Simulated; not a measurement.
## TlBr (Fm-3m): heat capacity C_V against temperature, fitted and tested on a withheld row

System: TlBr (Fm-3m), 1 Tl and 1 Br in the cell. Cell as run: a = 4.541, b = 4.541, c = 4.541 Å, angles 60.0, 60.0, 60.0°, 2 atoms. From the study “TlBr (Fm-3m): from the cell to its phonons”.

Method: DFT LDA, scalar-relativistic, plane waves, PAW; PAW set soft_1. Settings shared by all rows: cutoff 420 eV, 8×8×8 k-mesh, 4×4×4 q-mesh, fixed occupations, PAW set soft 1. Without the field, the optical modes at Γ form one degenerate level at 68 cm⁻¹. With the macroscopic field of the longitudinal modes the top of the zone-centre spectrum lies at 114 cm⁻¹, against 68 cm⁻¹ without it. Spin-orbit coupling is left out, which can matter for the heavy elements here. These are harmonic frequencies at zero temperature: anharmonic shifts, linewidths and thermal expansion are left out.

Harmonic thermodynamic functions per atom, from the density of states. Interpolated from a 4×4×4 q mesh.

Computed values, one withheld:

| temperature (K) | heat capacity C_V (J/mol-atom/K) |
| --- | --- |
| 0 | 0.00 |
| 50 | 19.24 |
| 100 | 23.23 |
| 200 | 24.49 |
| 300 | ? |
| 400 | 24.83 |
| 500 | 24.87 |
| 600 | 24.89 |
| 700 | 24.90 |
| 800 | 24.91 |
| 900 | 24.92 |
| 1000 | 24.92 |

**Question.** Fit the rows given and predict the heat capacity C_V at temperature = 300 K.

**Law.** At high temperature the harmonic heat capacity approaches 3R as C_V = 3R (1 − Θ²/20T² + b/T⁴), a parabola in 1/T², with Θ the second-moment Debye temperature. Only rows above 0.85 × 3R are used. In symbols, C_V = c0 + c1 w + c2 w², w = 10⁴/T², with heat capacity C_V in J/mol-atom/K.

**Fit.** Least squares on 9 rows gives c0 = 24.9404, c1 = -1.8259 and c2 = 0.11544.

| temperature (K) | w | computed | fit | computed − fit |
| --- | --- | --- | --- | --- |
| 100 | 1 | 23.23 | 23.230 | 0.000 |
| 200 | 0.25 | 24.49 | 24.491 | -0.001 |
| 400 | 0.0625 | 24.83 | 24.827 | 0.003 |
| 500 | 0.04 | 24.87 | 24.868 | 0.002 |
| 600 | 0.027778 | 24.89 | 24.890 | 0.000 |
| 700 | 0.020408 | 24.90 | 24.903 | -0.003 |
| 800 | 0.015625 | 24.91 | 24.912 | -0.002 |
| 900 | 0.012346 | 24.92 | 24.918 | 0.002 |
| 1000 | 0.01 | 24.92 | 24.922 | -0.002 |

The intercept, 24.94, stands against 3R = 24.94 J/(mol K). From the linear term, Θ = √(−20 × 10⁴ c1 / c0) = 121 K.

**Prediction.** At temperature = 300 K, w = 0.11111, so the law predicts 24.739 J/mol-atom/K. The computed value is 24.74 J/mol-atom/K, within one unit of its last digit of the prediction. The row lies between fitted rows, so this is an interpolation. The miss is of the size of the rounding of the printed values.

The run (DFPT phonons, LDA, TlBr, 2 atoms, k-mesh 8×8×8, cutoff 420 eV, q-mesh 4×4×4) took 30 s on 4 threads of AMD EPYC 9R45 (Zen 5), shared host.

[Hosts, paths, dates, database ids (printed as entryN), source tags and the programs' standing remarks are cut or masked in the printed files.]
